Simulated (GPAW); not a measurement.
# Sr2GaSbO6 (I4/m): G0W0 with GPAW, start to end, part 2 of 2

Wanted: ground state, empty states, screening and self-energy for Sr2GaSbO6 (I4/m).

GPAW 26.7.0; LDA and many-body steps on it, plane waves. Known limits of the many-body steps: not at the basis limit; no spin-orbit coupling.

So far. Step 2 (Ground state): The gap is indirect, with the least direct gap 0.003 eV higher. Step 3 (Empty states on the mesh, 4×4×4 mesh, 436 bands): On this mesh the gap is 1.175 eV.

**4. Screening and self-energy, 4×4×4 mesh, 198 bands, screening to 78 eV**

Now the one-shot GW correction: screening in the RPA, then the self-energy of the levels asked for.

This step: G0W0 on LDA, plane waves, PAW.

run.py reads:

```python
import json
import numpy as np
from gpaw.mpi import world
from gpaw.response.g0w0 import G0W0

gw = G0W0('full.gpw',
    filename='gw',
    kpts=[0, 1],
    bands=(35, 39),
    ecut=78,
    nbands=198,
    integrate_gamma='WS',
    ppa=True)
gw.calculate()
res = {mode: {k: v for k, v in r.items() if k != 'sigma_eskwn'}
       for mode, r in gw.all_results.items()}

if world.rank == 0:
    with open('result.json', 'w') as f:
        json.dump(res, f, default=lambda x: x.tolist())
```

Command:

```console
> mpirun -n 4 gpaw python run.py
```

Numbers of over 12 decimals in the logs are rounded to 6 here.

What it wrote:

```text
Using integrator: PointIntegrator
FrequencyGridDescriptor(from 0.000+0.000j to 0.000+27.211j eV, 2 points)
Nonperiodic BCs:  [False False False]
Using integrator: PointIntegrator
FrequencyGridDescriptor(from 0.000+0.000j to 0.000+27.211j eV, 2 points)
Nonperiodic BCs:  [False False False]
  ___  _ _ _
 |   || | | |
 | | || | | |
 |__ ||_____|
 |___|

BZ k-points: Symmetries present (total): 2

  [... matrices ...]
64 k-points: 4 x 4 x 4 Monkhorst-Pack grid + [1/8,1/8,1/8]
36 k-points in the irreducible part of the Brillouin zone
       k-points in crystal coordinates                weights
   0:     0.00000000    0.00000000    0.00000000          1/64
   1:     0.00000000    0.00000000    0.25000000          2/64
   2:     0.00000000    0.00000000    0.50000000          1/64
   3:     0.00000000    0.25000000   -0.25000000          2/64
   4:     0.00000000    0.25000000    0.00000000          2/64
   5:     0.00000000    0.25000000    0.25000000          2/64
   6:     0.00000000    0.25000000    0.50000000          2/64
   7:     0.00000000    0.50000000    0.00000000          1/64
   8:     0.00000000    0.50000000    0.25000000          2/64
   9:     0.00000000    0.50000000    0.50000000          1/64
          ...
  35:     0.50000000    0.50000000    0.50000000          1/64

Distributing spins, k-points and bands (1 x 2 x 4) over 4 processes
Number of blocks: 1

Quasi particle states:
k-points (IBZ indices): [0, 1]
Band range: (35, 39)
  [... matrices ...]
Computational parameters:
Plane wave cut-off: 78 eV
Number of bands: 198
Coulomb cutoff: None
Broadening: 0.1 eV

fxc modes: GW
Kernel: RPA
Using Godby-Needs plasmon-pole approximation:
  Fitting energy: i*E0, E0 = 1.000 Hartree
Summing all q:

Calculating screened Coulomb potential
No Coulomb truncation
FrequencyGridDescriptor(from 0.000+0.000j to 0.000+27.211j eV, 2 points)
Removing empty qpoint cache files...

Calculating chi0 body with:
    Ground state adapter containing:
    Number of spins: 1
    Number of kpoints: 64
    Number of irreducible kpoints: 36
    Number of completely occupied states: 37
    Number of partially occupied states: 37
    Occupied states memory: 18.5 M / cpu

    Linear response parametrization:
    q_c: [0.0, 0.0, 0.0]
    Number of frequency points: 2
    Planewave cutoff: 78.0
    Number of bands: 198
    Number of planewaves: 181
    Broadening (eta): 1e-06
    comm.size: 4
    kncomm.size: 4
    blockcomm.size: 1

    Memory estimate of potentially large arrays:
        chi0_wGG: 0.999786 M / cpu
Integrating chi0 body.

Symmetries of q_c:
    Direct symmetries (Uq -> q): 2
    Indirect symmetries (TUq -> q): 0
In total 2 allowed symmetries.

  [... matrices ...]
36 groups of equivalent kpoints. 43.75% reduction.

Integral kind: response function
Integrating chi0 head and wings.

Symmetries of q_c:
    Direct symmetries (Uq -> q): 2
    Indirect symmetries (TUq -> q): 0
In total 2 allowed symmetries.

  [... matrices ...]
36 groups of equivalent kpoints. 43.75% reduction.

Integral kind: response function wings

Calculating chi0 body with:
    Ground state adapter containing:
    Number of spins: 1
    Number of kpoints: 64
    Number of irreducible kpoints: 36
    Number of completely occupied states: 37
    Number of partially occupied states: 37
    Occupied states memory: 18.5 M / cpu

    Linear response parametrization:
[... the further q-points ...]

Results:
f:      Occupation numbers
eps:     KS-eigenvalues [eV]
vxc:     KS vxc [eV]
exx:     Exact exchange [eV]
sigma:   Self-energies [eV]
dsigma:  Self-energy derivatives
Z:       Renormalization factors
qp:      QP-energies [eV]

k-point 0 (0): (0.000, 0.000, 0.000)                GW
band       f     eps     vxc     exx   sigma  dsigma       Z      qp
                                                                   GW
  35   1.000   5.724 -20.887 -26.233   4.964  -0.280   0.781   5.426
  36   1.000   5.724 -20.887 -26.233   4.964  -0.280   0.781   5.426
  37   0.000   6.900 -20.056 -17.013  -1.306  -0.221   0.819   8.323
  38   0.000  11.160 -12.118  -6.476  -3.800  -0.168   0.856  12.737

k-point 1 (1): (0.000, 0.000, 0.250)                GW
band       f     eps     vxc     exx   sigma  dsigma       Z      qp
                                                                   GW
  35   1.000   5.138 -20.315 -25.610   4.879  -0.283   0.779   4.814
  36   1.000   5.725 -20.890 -26.244   4.972  -0.280   0.781   5.427
  37   0.000   8.281 -20.495 -16.055  -2.252  -0.218   0.821  10.077
  38   0.000  11.968 -13.656  -7.889  -3.785  -0.179   0.848  13.650
```

Wall time 17 min (4 MPI ranks of Intel Xeon Platinum 8488C (Sapphire Rapids), shared host); peak memory 4 GiB.

This step gave:

```
G0W0 gap on the points computed              : 2.896 eV
least direct G0W0 gap on the computed points : 2.897 eV
Z at the valence top                         : 0.7810
Z at the conduction bottom                   : 0.8192
starting gap on the mesh                     : 1.175 eV
k of the valence top                         : 0, 0, 0.25
k of the conduction bottom                   : 0, 0, 0
```

The gap on the mesh goes from 1.17 eV to 2.90 eV, a correction of +1.72 eV.

Limits: finite bands, cutoff and mesh; no spin-orbit coupling. v1 is the top filled band, c1 the lowest empty one. Levels before and after the correction, in eV, zero at the valence-band top of each column:

```tsv
	conduction bottom	valence top
Kohn-Sham	1.17	0.00
G0W0	2.90	0.00
```

```tsv
	level	energy (eV)
Kohn-Sham	Γ v2-v1	-0.001
Kohn-Sham	Γ c1	1.175
Kohn-Sham	Γ c2	5.435
Kohn-Sham	(0 0 0.25) v2	-0.587
Kohn-Sham	(0 0 0.25) v1	0.000
Kohn-Sham	(0 0 0.25) c1	2.556
Kohn-Sham	(0 0 0.25) c2	6.243
G0W0	Γ v2-v1	-0.001
G0W0	Γ c1	2.896
G0W0	Γ c2	7.311
G0W0	(0 0 0.25) v2	-0.613
G0W0	(0 0 0.25) v1	0.000
G0W0	(0 0 0.25) c1	4.650
G0W0	(0 0 0.25) c2	8.223
```

**5. Where the time went**

Times are wall times on 4 MPI ranks of Intel Xeon Platinum 8488C (Sapphire Rapids), shared host, good to a factor of about two.

```tsv
step	time	share	memory (GiB)
ground state	4.6 min	16 %	1.4
empty states on the mesh	8 min	27 %	7.8
screening and self-energy	17 min	57 %	4.0
```

**6. Outcome**

```yaml
lda_gap: 1.17 eV, indirect (only 3 meV under the direct gap)
g0w0_gap_on_the_mesh: 2.90 eV
gw_settings: 4×4×4 mesh, 198 bands, screening to 78 eV, Godby-Needs plasmon pole
known_limits: not at the basis limit; no spin-orbit coupling
```

In words: G0W0 moves the gap on the mesh from 1.17 eV to 2.90 eV (+1.72 eV), with Z of 0.78 and 0.82 at the edges. Only 2 of the mesh's irreducible points were corrected, so a valley elsewhere could overtake. The dearest step here is «screening and self-energy». Bands and cutoff are finite, so the gap is not at the basis limit. The miss can reach some tenths of an eV and take either sign; the mesh is an error of its own. These stock PAW sets were not made for GW; the filled d or f shell of Ga lies in the frozen core, which bears on start and correction. In the G0W0 run levels were corrected at 2 k points alone, so a gap called «on the mesh» is the least over those, and an edge elsewhere would be missed. The many-body steps are scalar-relativistic: spin-orbit coupling is not in them.

[Paths, hosts, dates, memory and timing lines, banners, echoed tables and standing remarks are left out of the program output.]

[Logs are printed without paths, hosts, clocks, repeated set-up lines and the standing remarks that a program may print on its own settings, such as how far it seeks lower states.]

[Runs of the session that timed out or met a known fault of the program may be left out.]

[Hosts, paths, dates, database ids (printed as entryN), source tags and the programs' standing remarks are cut or masked in the printed files.]
